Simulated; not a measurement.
# Charge state 0 of V_F in ZnF2 (P4_2/mnm)

Wanted: the geometry of V_F at charge 0 in ZnF2 (P4_2/mnm), and the states that it brings. We take a cell of 72 host atoms with 1 F taken out.

Program: an electronic-structure code. Level of theory: plane-wave PAW DFT, PBEsol; relaxation and single points of a defect supercell. Results are calculated unless marked as measured.

## 1. The structure

The cell holds 71 atoms: 24 Zn and 47 F. Cell: a = 9.434 Å, b = 9.434 Å, c = 9.386 Å, α = 90.0°, β = 90.0°, γ = 90.0°. It derives from ZnF2 (space group P4_2/mnm). Nearest the centre at fractional (0.402, 0.598, 0.500): Zn25 at 2.03 Å, Zn67 at 2.04 Å, Zn61 at 2.04 Å, F47 at 2.62 Å, F34 at 2.88 Å, F32 at 2.88 Å, F28 at 2.88 Å, F27 at 2.88 Å.

Screening for the image-charge correction: ε∞ = (2.57, 2.57, 2.68), ε0 = (8.79, 8.79, 6.75), from a response run on this crystal (DFPT, PBEsol) at that run's own cell.

The cell's shortest repeat is 9.4 Å.

Spin is on, and the cell's moment is fixed at 1 μB.

## 2. Relaxation, PBEsol

Random displacements of about 0.05 Å break the site symmetry at the start, so that the relaxation can reach a distorted minimum if there is one. Forces are taken at one point at (¼, ¼, ¼). The electron count is odd, so at least one spin is unpaired; this run locks the moment at 1 μB.

Input file q0_M1.relax/input.yaml:

```yaml
crystal:
  lattice:
    - [9.43438626, 0.0, 0.0]
    - [0.0, 9.43438626, 0.0]
    - [0.0, 0.0, 9.38579051]
  atoms:
    - { symbol: Zn, position: [0.25, 0.25, 0.16666667] }
    - { symbol: Zn, position: [0.0, 0.0, 0.0] }
    - { symbol: F, position: [0.34808194, 0.34808194, 0.0] }
    - { symbol: F, position: [0.40191806, 0.09808194, 0.16666667] }
    - { symbol: F, position: [0.15191806, 0.15191806, 0.0] }
    - { symbol: F, position: [0.09808194, 0.40191806, 0.16666667] }
    - { symbol: Zn, position: [0.25, 0.25, 0.5] }
    - { symbol: Zn, position: [0.0, 0.0, 0.33333333] }
    - { symbol: F, position: [0.34808194, 0.34808194, 0.33333333] }
    - { symbol: F, position: [0.40191806, 0.09808194, 0.5] }
    - { symbol: F, position: [0.15191806, 0.15191806, 0.33333333] }
    - { symbol: F, position: [0.09808194, 0.40191806, 0.5] }
    - { symbol: Zn, position: [0.25, 0.25, 0.83333333] }
    - { symbol: Zn, position: [0.0, 0.0, 0.66666667] }
    - { symbol: F, position: [0.34808194, 0.34808194, 0.66666667] }
    - { symbol: F, position: [0.40191806, 0.09808194, 0.83333333] }
    - { symbol: F, position: [0.15191806, 0.15191806, 0.66666667] }
    - { symbol: F, position: [0.09808194, 0.40191806, 0.83333333] }
    - { symbol: Zn, position: [0.25, 0.75, 0.16666667] }
    - { symbol: Zn, position: [0.0, 0.5, 0.0] }
    - { symbol: F, position: [0.34808194, 0.84808194, 0.0] }
    - { symbol: F, position: [0.40191806, 0.59808194, 0.16666667] }
    - { symbol: F, position: [0.15191806, 0.65191806, 0.0] }
    - { symbol: F, position: [0.09808194, 0.90191806, 0.16666667] }
    - { symbol: Zn, position: [0.25, 0.75, 0.5] }
    - { symbol: Zn, position: [0.0, 0.5, 0.33333333] }
    - { symbol: F, position: [0.34808194, 0.84808194, 0.33333333] }
    - { symbol: F, position: [0.15191806, 0.65191806, 0.33333333] }
    - { symbol: F, position: [0.09808194, 0.90191806, 0.5] }
    - { symbol: Zn, position: [0.25, 0.75, 0.83333333] }
    - { symbol: Zn, position: [0.0, 0.5, 0.66666667] }
    - { symbol: F, position: [0.34808194, 0.84808194, 0.66666667] }
    - { symbol: F, position: [0.40191806, 0.59808194, 0.83333333] }
    - { symbol: F, position: [0.15191806, 0.65191806, 0.66666667] }
    - { symbol: F, position: [0.09808194, 0.90191806, 0.83333333] }
    - { symbol: Zn, position: [0.75, 0.25, 0.16666667] }
    - { symbol: Zn, position: [0.5, 0.0, 0.0] }
    - { symbol: F, position: [0.84808194, 0.34808194, 0.0] }
    - { symbol: F, position: [0.90191806, 0.09808194, 0.16666667] }
    - { symbol: F, position: [0.65191806, 0.15191806, 0.0] }
    - { symbol: F, position: [0.59808194, 0.40191806, 0.16666667] }
    - { symbol: Zn, position: [0.75, 0.25, 0.5] }
    - { symbol: Zn, position: [0.5, 0.0, 0.33333333] }
    - { symbol: F, position: [0.84808194, 0.34808194, 0.33333333] }
    - { symbol: F, position: [0.90191806, 0.09808194, 0.5] }
    - { symbol: F, position: [0.65191806, 0.15191806, 0.33333333] }
    - { symbol: F, position: [0.59808194, 0.40191806, 0.5] }
    - { symbol: Zn, position: [0.75, 0.25, 0.83333333] }
    - { symbol: Zn, position: [0.5, 0.0, 0.66666667] }
    - { symbol: F, position: [0.84808194, 0.34808194, 0.66666667] }
    - { symbol: F, position: [0.90191806, 0.09808194, 0.83333333] }
    - { symbol: F, position: [0.65191806, 0.15191806, 0.66666667] }
    - { symbol: F, position: [0.59808194, 0.40191806, 0.83333333] }
    - { symbol: Zn, position: [0.75, 0.75, 0.16666667] }
    - { symbol: Zn, position: [0.5, 0.5, 0.0] }
    - { symbol: F, position: [0.84808194, 0.84808194, 0.0] }
    - { symbol: F, position: [0.90191806, 0.59808194, 0.16666667] }
    - { symbol: F, position: [0.65191806, 0.65191806, 0.0] }
    - { symbol: F, position: [0.59808194, 0.90191806, 0.16666667] }
    - { symbol: Zn, position: [0.75, 0.75, 0.5] }
    - { symbol: Zn, position: [0.5, 0.5, 0.33333333] }
    - { symbol: F, position: [0.84808194, 0.84808194, 0.33333333] }
    - { symbol: F, position: [0.90191806, 0.59808194, 0.5] }
    - { symbol: F, position: [0.65191806, 0.65191806, 0.33333333] }
    - { symbol: F, position: [0.59808194, 0.90191806, 0.5] }
    - { symbol: Zn, position: [0.75, 0.75, 0.83333333] }
    - { symbol: Zn, position: [0.5, 0.5, 0.66666667] }
    - { symbol: F, position: [0.84808194, 0.84808194, 0.66666667] }
    - { symbol: F, position: [0.90191806, 0.59808194, 0.83333333] }
    - { symbol: F, position: [0.65191806, 0.65191806, 0.66666667] }
    - { symbol: F, position: [0.59808194, 0.90191806, 0.83333333] }
  host:
    repeats: [2, 2, 3]
    atoms:
      - { symbol: Zn, position: [0.5, 0.5, 0.5] }
      - { symbol: Zn, position: [0.0, 0.0, 0.0] }
      - { symbol: F, position: [0.69616388, 0.69616388, 0.0] }
      - { symbol: F, position: [0.80383612, 0.19616388, 0.5] }
      - { symbol: F, position: [0.30383612, 0.30383612, 0.0] }
      - { symbol: F, position: [0.19616388, 0.80383612, 0.5] }
basis:
  ecutwfc: 420
  xc_grid: 2
hamiltonian:
  xc: pbesol
kpoints:
  mp_grid: { grid: [1, 1, 1], shift: [0.25, 0.25, 0.25] }
magnetization:
  spin_polarized: true
  initial_magnetization: 1
  spin_locking: { lock_magnetization: hard }
scf:
  occupations: { method: fixed }
  max_iter: 80
output:
  forces: true
  charged_corrections:
    epsilon: [2.57, 2.57, 2.68]
    static_epsilon: [8.79, 8.79, 6.75]
    defect_position: [0.401918, 0.598082, 0.5]
relax:
  f_tol: 0.02
  max_steps: 80
  random_displacement: { amplitude: 0.05, seed: 8734 }
checkpoint:
  write: "../q0_M1.relax.run"
  compress: false
  write_wavefunctions: true
  write_every: 100000
```

Run with:

```
dft run input.yaml --threads 4 --pin off --max-ram 7536MiB --backend cpu --events-out ev --progress --plain --runs-dir out
```

Numbers of over 12 decimals in the logs are rounded to 6 here.

The log of the run:

```text
[... repeated set-up lines and file paths are left out, and long positions are rounded to six places ...]
Engine: dft, aarch64-unknown-linux-gnu
Pseudopotentials: kind: paw
Pseudopotential: Zn, paw, valence charge 12, recommended cutoff 420 eV (normal), Zn.paw
Pseudopotential: F, paw, valence charge 7, recommended cutoff 420 eV (normal), F.paw
Functional definition: PBEsol
  exchange = pbesol_x
  correlation = pbesol_c
Crystal: 71 atoms, lattice volume = 835.407 Å³
Basis set: ecut = 420 eV, 16327 PW (Γ), exchange–correlation on 128×128×128 points (8 copies of the dense FFT grid, shifted against one another)
Bands: 380, of which v1, the nominal top of the filled ones, is band 309 counted from 1 (308 counted from 0)
Symmetry: 1 space group operations
k-points: 1
Non-local potential: Zn, projectors of the file, l = 0: 2, l = 1: 2, l = 2: 3, l = 3: 1
Non-local potential: F, projectors of the file, l = 0: 2, l = 1: 2, l = 2: 1
PAW form: soft (Blöchl's): semilocal exchange-correlation on the pseudo side does not see the compensation charge
PAW frozen core: Zn, regenerated for the run's functional, and the local potential with it (the file was generated under x = pbe(κ = 0.804, μ = 0.219515), c = pbe(β = 0.066725))
PAW frozen core: F, regenerated for the run's functional, and the local potential with it (the file was generated under x = pbe(κ = 0.804, μ = 0.219515), c = pbe(β = 0.066725))
PAW one-centre angular grid: Zn, 590 points (default); XC on 64 Gauss nodes
PAW one-centre angular grid: F, 110 points (default); XC on 64 Gauss nodes
Initial density: superposition of atomic densities (chi_scale 0.1, normalization cell, long waves kept (reshape's long-wave potential 0.45 eV rms))
Starting moments: Σ|m| = 1 μB on 71 of 71 sites
Initial wavefunctions: pseudopotential atomic-orbital guess
Functional: x = pbesol(κ = 0.804, μ = 0.123457), c = pbesol(β = 0.046)
SCF iter   1: F=—  HF=-116469.208816 eV  |F-HF|=—  |Δ(HF+E_count)|=         —  Δρ=9.63e-2 (↑9.48e-2 ↓9.63e-2)  dr2=1.96e2  dr2_m=5.77e-2  M=1.000 μB ∫|m|=1.014 μB  β_m=0.30  ethr=3.10e-3  ⟨swp⟩=5.0  Hψ=2258  notcnv=0  defer=136
preconditioner: auto → Resta (q_TF=auto, 2.594 Å⁻¹)  ε∞=4.3  [insulator: Δε(μ)=1.737 eV  Ē_g=17.604 eV  n_scr=250 (ndim 8)  ℏωp=31.9 eV  f_vac=0.073  ε∞_Penn≈4.3]
spin=Collinear: Resta preconditioning applied to the charge; magnetization (m = ρ↑ − ρ↓) channel mixes plain (no charge-response kernel on spin).
SCF iter   2: F=—  HF=-116412.388923 eV  |F-HF|=—  |Δ(HF+E_count)|=    5.68e1  Δρ=4.57e-2 (↑4.46e-2 ↓4.57e-2)  dr2=4.79e1  dr2_m=2.98e-2  M=1.000 μB ∫|m|=1.014 μB  β_m=0.40  ethr=3.10e-3  ⟨swp⟩=3.0  Hψ=1985  notcnv=0  defer=139
SCF iter   3: F=—  HF=-116394.063024 eV  |F-HF|=—  |Δ(HF+E_count)|=    1.83e1  Δρ=1.52e-2 (↑1.45e-2 ↓1.52e-2)  dr2=6.76e0  dr2_m=6.32e-3  M=1.000 μB ∫|m|=1.017 μB  β_m=0.58  ethr=3.10e-3  ⟨swp⟩=2.0  Hψ=1299  notcnv=0  defer=133
SCF iter   4: F=—  HF=-116390.159386 eV  |F-HF|=—  |Δ(HF+E_count)|=    3.90e0  Δρ=3.02e-3 (↑3.02e-3 ↓2.98e-3)  dr2=2.33e-1  dr2_m=3.37e-4  M=1.000 μB ∫|m|=1.033 μB  β_m=0.79  ethr=1.10e-3  ⟨swp⟩=2.0  Hψ=1349  notcnv=0  defer=139
SCF iter   5: F=—  HF=-116390.466302 eV  |F-HF|=—  |Δ(HF+E_count)|=   3.07e-1  Δρ=1.90e-3 (↑1.90e-3 ↓1.87e-3)  dr2=6.60e-2  dr2_m=1.46e-5  M=1.000 μB ∫|m|=1.037 μB  β_m=0.66  ethr=3.77e-5  ⟨swp⟩=2.5  Hψ=1213  notcnv=0  defer=139
SCF iter   6: F=—  HF=-116390.452033 eV  |F-HF|=—  |Δ(HF+E_count)|=   1.43e-2  Δρ=4.84e-4 (↑4.75e-4 ↓4.84e-4)  dr2=7.38e-3  dr2_m=8.60e-6  M=1.000 μB ∫|m|=1.037 μB  β_m=0.66  ethr=1.07e-5  ⟨swp⟩=3.0  Hψ=1236  notcnv=0  defer=139
SCF iter   7: F=—  HF=-116390.455197 eV  |F-HF|=—  |Δ(HF+E_count)|=   3.16e-3  Δρ=1.92e-4 (↑1.92e-4 ↓1.89e-4)  dr2=1.51e-3  dr2_m=2.08e-6  M=1.000 μB ∫|m|=1.038 μB  β_m=0.81  ethr=1.20e-6  ⟨swp⟩=2.0  Hψ=1285  notcnv=0  defer=139
SCF iter   8: F=—  HF=-116390.456628 eV  |F-HF|=—  |Δ(HF+E_count)|=   1.43e-3  Δρ=1.64e-4 (↑1.60e-4 ↓1.64e-4)  dr2=5.65e-4  dr2_m=4.81e-7  M=1.000 μB ∫|m|=1.038 μB  β_m=0.69  ethr=2.45e-7  ⟨swp⟩=2.0  Hψ=1184  notcnv=0  defer=139
SCF iter   9: F=—  HF=-116390.456605 eV  |F-HF|=—  |Δ(HF+E_count)|=   2.24e-5  Δρ=2.75e-5 (↑2.75e-5 ↓2.72e-5)  dr2=2.18e-5  dr2_m=3.78e-8  M=1.000 μB ∫|m|=1.038 μB  β_m=0.84  ethr=9.15e-8  ⟨swp⟩=2.0  Hψ=1160  notcnv=0  defer=139
SCF iter  10: F=-116390.456629 eV  HF=-116390.456638 eV  |F-HF|=8.27e-6  |Δ(HF+E_count)|=   3.25e-5  Δρ=2.20e-5 (↑2.19e-5 ↓2.20e-5)  dr2=9.76e-6  dr2_m=5.96e-9  M=1.000 μB ∫|m|=1.038 μB  ethr=1.62e-9  ⟨swp⟩=3.0  Hψ=2002  notcnv=0
SCF 1 converged in 10 iterations: F = -116390.456629 eV  dr2 = 9.76e-6
  greatest PAW one-centre occupation: 0.995 electrons in one spin orbital (limit 2), on the Zn atom at site 24 (counted from 0), in its partial waves of l = 2
relax step   1: F+E_penalty+E_count = -116390.45662935 eV  Δ(F+E_penalty+E_count) = +0.000e0 eV  max|allowed force component| = 8.685e-1 eV/Å  Δτ_max = 0.0000 Å  (10 SCF iters, dr2 threshold 1.00e-5 eV, accepted)
[... the SCF cycles and remarks between the steps are left out from here to the last step ...]
relax step   2: F+E_penalty+E_count = -116390.81092103 eV  Δ(F+E_penalty+E_count) = -3.543e-1 eV  max|allowed force component| = 6.145e-1 eV/Å  Δτ_max = 0.0396 Å  (5 SCF iters, dr2 threshold 4.71e-5 eV, accepted)
relax step   3: F+E_penalty+E_count = -116391.12702499 eV  Δ(F+E_penalty+E_count) = -3.161e-1 eV  max|allowed force component| = 1.500e-2 eV/Å  Δτ_max = 0.0680 Å  (7 SCF iters, dr2 threshold 2.36e-5 eV, accepted)
iter 1 solved again at ethr=1.42e-9 eV; its pass at ethr=3.10e-3 eV (dr2=8.77e-6 eV) is discarded
SCF iter   1: F=—  HF=-116391.127027 eV  |F-HF|=—  |Δ(HF+E_count)|=         —  Δρ=1.24e-5 (↑1.22e-5 ↓1.24e-5)  dr2=8.77e-6  dr2_m=4.15e-9  M=1.000 μB ∫|m|=1.040 μB  β_m=0.30  ethr=1.42e-9  ⟨swp⟩=1.0  Hψ=1900  notcnv=0  defer=135
SCF iter   2: F=—  HF=-116391.127027 eV  |F-HF|=—  |Δ(HF+E_count)|=   2.12e-8  Δρ=8.32e-6 (↑8.22e-6 ↓8.32e-6)  dr2=5.77e-6  dr2_m=2.52e-9  M=1.000 μB ∫|m|=1.040 μB  β_m=0.65  ethr=1.42e-9  ⟨swp⟩=1.0  Hψ=625  notcnv=0  defer=135
SCF iter   3: F=—  HF=-116391.127028 eV  |F-HF|=—  |Δ(HF+E_count)|=   6.68e-7  Δρ=5.49e-6 (↑5.44e-6 ↓5.49e-6)  dr2=1.36e-6  dr2_m=2.74e-10  M=1.000 μB ∫|m|=1.040 μB  β_m=0.62  ethr=9.36e-10  ⟨swp⟩=3.0  Hψ=1236  notcnv=0  defer=135
SCF iter   4: F=-116391.127028 eV  HF=-116391.127028 eV  |F-HF|=8.54e-9  |Δ(HF+E_count)|=   2.31e-8  Δρ=1.21e-6 (↑1.19e-6 ↓1.21e-6)  dr2=4.07e-8  dr2_m=4.76e-11  M=1.000 μB ∫|m|=1.040 μB  ethr=1.62e-11  ⟨swp⟩=2.0  Hψ=2533  notcnv=0
SCF 4 converged in 4 iterations: F = -116391.127028 eV  dr2 = 4.07e-8
relax step   4: F+E_penalty+E_count = -116391.12702770 eV  Δ(F+E_penalty+E_count) = -2.716e-6 eV  max|allowed force component| = 1.496e-2 eV/Å  Δτ_max = 0.0000 Å  (4 SCF iters, accepted)
NSCF: frozen V_eff on 1 k-points
the band table was solved once a step of the walk had ended and its energy, with any forces and stress, was formed, with the checks that follow a solve (2932 applications of the Hamiltonian). They found nothing against the state; [...]
SCF converged after 4 iterations
Magnetization: 1.0000 μB (309.0000 up, 308.0000 down)
Absolute magnetization: 1.0454 μB (∫|ρ↑−ρ↓|, with the PAW one-centre terms)
Spin contamination: 0.0015 ħ² per cell (⟨S²⟩ above its minimum at these occupations)
Per-site moments (μB) at R_I (Å): [(0.00228202, 0.835049), (0.000799734, 0.833929), (0.00196868, 0.837142), [... 68 left out ...]
Free energy (F): -116391.127028 eV
Harris-Foulkes:  -116391.127028 eV  (|F-HF|=8.54e-9)
Internal energy: -116391.127028 eV  (E = F + TS)
E sigma→0 (E₀):  -116391.127028 eV
Fermi energy:    6.753011 (↑ 6.753011, ↓ 3.410222) eV
--- Per-component energies (eV) ---
  E_band       = -1352.782715
  E_kinetic    = 12812.580317
  E_local      = -69350.975970  (includes V_loc(G=0)·N_el)
  E_nonlocal   = 18487.214868
  E_hartree    = 27810.083797
  E_xc         = -6886.827762
  E_vxc        = -5946.508805  (∫ρ·V_xc dr)
  E_paw        = -52305.051657  (= ΣΔE_a)
  E_vpaw       = -12975.357676  (= ΣTr[D̂ρ^β])
  E_aug_tail   = 0.086012  (compensation charges beyond the density's cutoff)
  E_ewald      = -46979.367954
  E_core_change = 21.131322  (= ΣΔE_core)
  E_smearing   = -0.000000  (= −TS)
  E_closure    = 0.000000  (closes the sum)
  Σ components = -116391.127028   (vs F -116391.127028, Δ=0.00e0)
--- Forces (eV/Å), atoms counted from 1 ---
  atom   1  Zn     0.00515399    -0.00094636    -0.00462285
  atom   2  Zn     0.00124537     0.00324089     0.00655678
  [... 6 atoms left out ...]
  atom   9  F     -0.00065041     0.01229722     0.00516647
  [... 5 atoms left out ...]
  atom  15  F      0.00781283     0.00642876    -0.00024825
  [... 9 atoms left out ...]
  atom  25  Zn    -0.01271059     0.01253093     0.00201127
  [... 2 atoms left out ...]
  atom  28  F     -0.00430237    -0.00523916     0.00548532
  [... 5 atoms left out ...]
  atom  34  F      0.00203217    -0.00240106    -0.01162614
  [... 12 atoms left out ...]
  atom  47  F     -0.00515488    -0.00202096     0.00512944
  [... 13 atoms left out ...]
  atom  61  Zn     0.00246182    -0.00065411    -0.01072669
  [... 2 atoms left out ...]
  atom  64  F     -0.00820828    -0.00527023     0.00134499
  [... 2 atoms left out ...]
  atom  67  Zn     0.00757695    -0.00378398     0.01495790
  [... 2 atoms left out ...]
  atom  70  F     -0.00416451    -0.00308600    -0.00651347
  [... 1 atom left out ...]
  max |Σ_I F_I| component: 1.54e-4 eV/Å
--- Band table (eV) ---
  k-point 0 ↑: bands = ["-18.1721", "-18.0259", "-18.0163", "-18.0008", [... 372 left out ...] "16.9897", "16.9989", "17.0279", "17.0524"]
  k-point 0 ↓: bands = ["-18.1626", "-18.0137", "-18.0076", "-17.9892", [... 372 left out ...] "17.0089", "17.0245", "17.0651", "17.0768"]
--- Relaxed structure (4 steps of the walk, 4 accepted, 0 SCFs on fresh bases) ---
  F+E_penalty+E_count = -116391.12702770 eV   max|allowed force component| = 1.496e-2 eV/Å
  atoms:
    - { symbol: Zn, position: [0.250659, 0.250147, 0.166316] }
    - { symbol: Zn, position: [0.002249, -0.001181, -0.000495] }
    [... 6 atoms left out ...]
    - { symbol: F, position: [0.347232, 0.351154, 0.334201] }
    [... 5 atoms left out ...]
    - { symbol: F, position: [0.346577, 0.352037, 0.664889] }
    [... 9 atoms left out ...]
    - { symbol: Zn, position: [0.250714, 0.750377, 0.499614] }
    [... 2 atoms left out ...]
    - { symbol: F, position: [0.158155, 0.647903, 0.335012] }
    [... 5 atoms left out ...]
    - { symbol: F, position: [0.158137, 0.647588, 0.664084] }
    [... 12 atoms left out ...]
    - { symbol: F, position: [0.597241, 0.404350, 0.499562] }
    [... 13 atoms left out ...]
    - { symbol: Zn, position: [0.500503, 0.500460, 0.333053] }
    [... 2 atoms left out ...]
    - { symbol: F, position: [0.649219, 0.654368, 0.334434] }
    [... 2 atoms left out ...]
    - { symbol: Zn, position: [0.500358, 0.500670, 0.666044] }
    [... 2 atoms left out ...]
    - { symbol: F, position: [0.649307, 0.654314, 0.665158] }
    [... 1 atom left out ...]
```

It took 2.5 min on 4 threads of Arm Neoverse V1, shared host; peak memory 3.5 GiB.

Step by step:

```csv
step,energy less that of the first step (eV),largest force component (eV/Å)
1,0.0000,0.8685
2,-0.3543,0.6145
3,-0.6704,0.0150
4,-0.6704,0.0150
```

The atoms that moved most (Å, from the sites as typed, ahead of the random displacement, the mean shift of all atoms taken out):

```csv
atom,dx,dy,dz,length
F34,0.047,-0.041,-0.021,0.066
F28,0.047,-0.038,0.019,0.064
F32,0.038,-0.046,-0.021,0.063
F27,0.036,-0.042,0.022,0.060
F15,-0.026,0.037,-0.014,0.047
F64,-0.037,0.023,0.013,0.046
F70,-0.036,0.023,-0.011,0.044
F9,-0.019,0.029,0.011,0.037
```

The largest force component ends at 0.0150 eV/Å, within the tolerance of 0.02 eV/Å. The energy fell by 0.67 eV, counted from the randomly displaced start.

Neighbours of the ideal centre at the end:

```csv
atom,distance (Å)
Zn25,2.025
Zn67,2.034
Zn61,2.042
F47,2.595
F34,2.807
F28,2.812
F32,2.816
F27,2.822
F15,2.838
F9,2.849
F70,2.852
F64,2.853
```

(Continued in part 2 of 2.)

[Logs are printed without paths, hosts, clocks, repeated set-up lines and the standing remarks that a program may print on its own settings, such as how far it seeks lower states.]

[Hosts, paths, dates, database ids (printed as entryN), source tags and the programs' standing remarks are cut or masked in the printed files.]

[A defect's name tells the site on which it was built; relaxed atoms can leave that site.]

[For some hosts the program warned that the k-mesh of the response run may be too coarse for force constants and the static dielectric constant; such warnings are not shown here.]
